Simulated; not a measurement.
**NaFeO2: exchange against the Hubbard U, a fit and a prediction**

How does one exchange coupling of NaFeO2 follow the Hubbard U? One row of the series is withheld as a test of the fit.

Program: an electronic-structure code. Level of theory: PBEsol with U = 4.5 eV on Fe d; plane-wave spin-polarised DFT, collinear, PAW, exchange couplings from one run's states; PAW set soft_1. Results are calculated unless marked as measured.

The database entry behind the starting cell differs from later determinations by our own check (an axis about 1.0 % short against later determinations), so it need not match the best structure at ambient conditions.

In doubt: couplings from runs with rigid moments are approximate, which bears on exchange couplings and what follows from them.

## 1. The starting structure

The structure is trigonal, space group R-3m (No. 166). Conventional cell: a = 3.019 Å, b = 3.019 Å, c = 15.934 Å, α = 90.00°, β = 90.00°, γ = 120.00°. Na has 6 O at 2.49 Å nearest. Fe has 6 O at 1.95 Å nearest. O has 3 Fe at 1.95 Å and 3 Na at 2.49 Å nearest. Farther neighbours and most contacts between anions are not listed.

Coordinates:

```cif
data_structure
_symmetry_space_group_name_H-M 'P 1'
_symmetry_Int_Tables_number 1
_cell_length_a 5.5900
_cell_length_b 5.5900
_cell_length_c 11.1800
_cell_angle_alpha 31.330
_cell_angle_beta 31.330
_cell_angle_gamma 31.330
_cell_volume 83.83
loop_
_atom_site_label
_atom_site_type_symbol
_atom_site_fract_x
_atom_site_fract_y
_atom_site_fract_z
_atom_site_occupancy
Na1 Na 0.00000 0.00000 0.00000 1
Na2 Na 0.00000 0.00000 0.50000 1
Fe3 Fe 0.50000 0.50000 0.25000 1
Fe4 Fe 0.50000 0.50000 0.75000 1
O5 O 0.77800 0.77800 0.38900 1
O6 O 0.77800 0.77800 0.88900 1
O7 O 0.22200 0.22200 0.11100 1
O8 O 0.22200 0.22200 0.61100 1
```

## 2. The reference run

Contents of input.yaml:

```yaml
crystal:
  lattice:
    - [1.5093688722, 0.8714345246, 5.311356463]
    - [-1.5093688722, 0.8714345246, 5.311356463]
    - [0.0, -3.4857380986, 10.622712926]
  atoms:
    - { symbol: Na, position: [0.0, 0.0, 0.0] }
    - { symbol: Na, position: [0.0, 0.0, 0.5] }
    - { symbol: Fe, position: [0.5, 0.5, 0.25], spin: 3.8 }
    - { symbol: Fe, position: [0.5, 0.5, 0.75], spin: -3.8 }
    - { symbol: O, position: [0.778, 0.778, 0.389] }
    - { symbol: O, position: [0.778, 0.778, 0.889] }
    - { symbol: O, position: [0.222, 0.222, 0.111] }
    - { symbol: O, position: [0.222, 0.222, 0.611] }
magnetization:
  spin_polarized: true
kpoints:
  mp_grid: { grid: [10, 10, 5] }
  band_path:
    path:
      - [0.0, 0.0, 0.0]
      - [-0.2701892362, 0.2701892362, 0.0]
      - [-0.7298107638, -0.2701892362, -1.0]
      - [-0.5, -0.5, -1.0]
      - [0.0, 0.0, 0.0]
      - [-0.5, -0.5, -0.5]
      - [-0.7365405092, -0.2634594908, -0.5]
    npoints: 11
hamiltonian:
  xc: pbesol
  hubbard:
    sites: [{ species: Fe, l: d, u_eff: 4.5, starting_ns: occupation_matrices }]
  pseudopotentials: { kind: paw, paw: { folder: soft_1 }, xc_functional: pbe }
scf:
  occupations: { method: fermi_dirac, width: 0.05 }
  lower_state_search: "off"
output:
  write_bands: true
  eigenstates:
    nscf_kmesh: { grid: [10, 10, 5] }
    top_band: c74
    exchange_couplings: { magnetic: [{ species: Fe }], moments: rigid }
checkpoint:
  read: ground.run
```

On the command line:

```bash
dft run input.yaml --threads 4 --pin off --max-ram 8192MiB --backend cpu --events-out ev --progress --plain --runs-dir out
```

Numbers of over 12 decimals in the logs are rounded to 6 here.

The program printed:

```text
[...]
k-point 1 ↑: bands = [... 33 lower, 7.8150, 7.9022, 9.0728, 9.5553, 11.5477, 11.9200, 11.9468, 12.7754, ... 8 higher]
  k-point 2 ↑: bands = [... 33 lower, 7.8598, 8.2602, 8.5519, 9.7817, 11.5072, 11.8369, 12.0260, 12.7111, ... 8 higher]
  k-point 140 ↓: bands = [... 33 lower, 7.6647, 7.9462, 8.7472, 9.7952, 11.4452, 11.8350, 11.9779, 12.6080, ... 8 higher]
Occupation matrices written to <dir>
[key lines of the parts left out:]
SCF converged after 14 iterations
Magnetization: -0.0000 μB (37.0000 up, 37.0000 down)
Free energy (F): -14088.989373 eV
Fermi energy:    10.566826 eV
```

Elapsed: 70 s, on 4 threads of Arm Neoverse V2, shared host; peak memory 2 GiB; 4.6 min of CPU time.

The state is antiferromagnetic, the couplings are taken by the formula for rigid moments, and E = −Σ J_ij e_i·e_j over ordered pairs of unit vectors. The series follows the Fe–Fe pairs at 3.02 Å that are the strongest in this run. The other runs read the same saved state with another U_eff and converge it again.

## 3. The series

| U (eV) | J (meV) | mean-field temperature (K) | largest moment (μB) | cheapest rotation on the mesh | gap |
| --- | --- | --- | --- | --- | --- |
| 2.25 | -25.24 | 542 | 3.68 | negative | open |
| 3.38 | -21.18 | 455 | 3.76 | negative | open |
| 4.5 | -17.86 | 389 | 3.82 | negative | open |
| 5.62 | ? | ? | ? | ? | ? |
| 6.75 | -12.8 | 285 | 3.91 | negative | open |

Not in the table, since the run failed, left the order or spin state, lacked empty bands or strained the cell another way: U = 0 (J = -0.172 meV, largest moment 0.950 μB). The cheapest rotation is the lowest energy of a small turn of the moments; a negative one marks a state that is not the lowest by its couplings. Wanted: J at U = 5.62 eV.

## 4. The fit

As a first guess: antiferromagnetic exchange by virtual hops, direct or through an anion, goes as t²/(U + Δ) in its simplest form, with a hopping t and an offset Δ that U does not change. Then 1/|J| is a straight line in U: 1/|J| = a + b U.

| x = U | y = 1/\|J\| | x − x̄ | y − ȳ | fit |
| --- | --- | --- | --- | --- |
| 2.25 | 0.03962 | -1.97 | -0.0156 | 0.03821 |
| 3.38 | 0.04721 | -0.840 | -0.00802 | 0.04798 |
| 4.5 | 0.05599 | 0.280 | 7.5e-4 | 0.05766 |
| 6.75 | 0.07812 | 2.53 | 0.0229 | 0.07710 |

With x̄ = 4.22 and ȳ = 0.05524, least squares gives b = Σ(x − x̄)(y − ȳ)/Σ(x − x̄)² = 0.008641 and a = ȳ − b x̄ = 0.01877. At x = 5.62 the line gives y = 0.06734, so J = -14.9 meV.

## 5. What came out

```yaml
j_predicted_by_the_fit: -14.9 meV
j_of_the_withheld_run: -15.1 meV
mean_field_temperature_of_the_withheld_run: 333 K
largest_moment_of_the_withheld_run: 3.87 μB
its_cheapest_rotation_and_gap: negative, open
```

The fit predicts -14.9 meV, and the withheld run gave -15.1 meV: a miss of 1.7 %. The line holds the rows used within 4 % of J. No offset Δ is read from this fit. A straight line in J itself holds these rows as well or better (within 4 %), so the series does not single out the hopping form. In 5 of the 5 runs the program gave no Tyablikov temperature (state not lowest). In every row the state is not the lowest by its own couplings, so another order may lie lower. At 2.25 another pair is stronger than the one followed. Where the cheapest rotation is negative the state is not the lowest by its own couplings, or nearly so, and the mean-field temperature can be that of another order; the fit is made on J alone. At constrained moments the reference run gives -11.4 meV for these pairs.

**Limits.** Couplings at rigid moments can miss size and sign. Temperatures are mean-field values for classical spins, which lie above the model's own transition. Against total energies, these couplings put the other orders at 2.5 meV («antiferro q=(0,1/2,1/2) +−», self-consistent 0.78), 148 meV («antiferro q=(1/2,1/2,1/2) +−», self-consistent 100) and 151 meV («ferro +», self-consistent 102) a magnetic atom above «antiferro q=(0,0,1/2) +−» (free energies at a smearing of 0.05 eV; pairs out to 11.6 Å, the last 1 Å of which moves the sums by up to 0.027 meV; q in fractions of the reciprocal vectors of the smallest cell). The cell is a database entry; whether it is the phase that this substance takes at low temperature was not checked, so the results belong to this structure alone. Left out of this account: 1 Monte Carlo run that failed a check (kept pairs that miss the full mean field or do not join the spins in all directions, a cold end out of equilibrium, or a doubtful anisotropy). The program's own search for lower states was off in the run that this rests on.

[Logs and program files are shortened in this print: banners, set-up blocks, solver, clock and traceback lines can be left out without a mark of their own.]

[Logs are printed without paths, hosts, clocks, repeated set-up lines and the standing remarks that a program may print on its own settings, such as how far it seeks lower states.]

[Hosts, paths, dates, database ids (printed as entryN), source tags and the programs' standing remarks are cut or masked in the printed files.]

[Where a cell is said to come from a database of computed structures, the database is the Materials Project.]
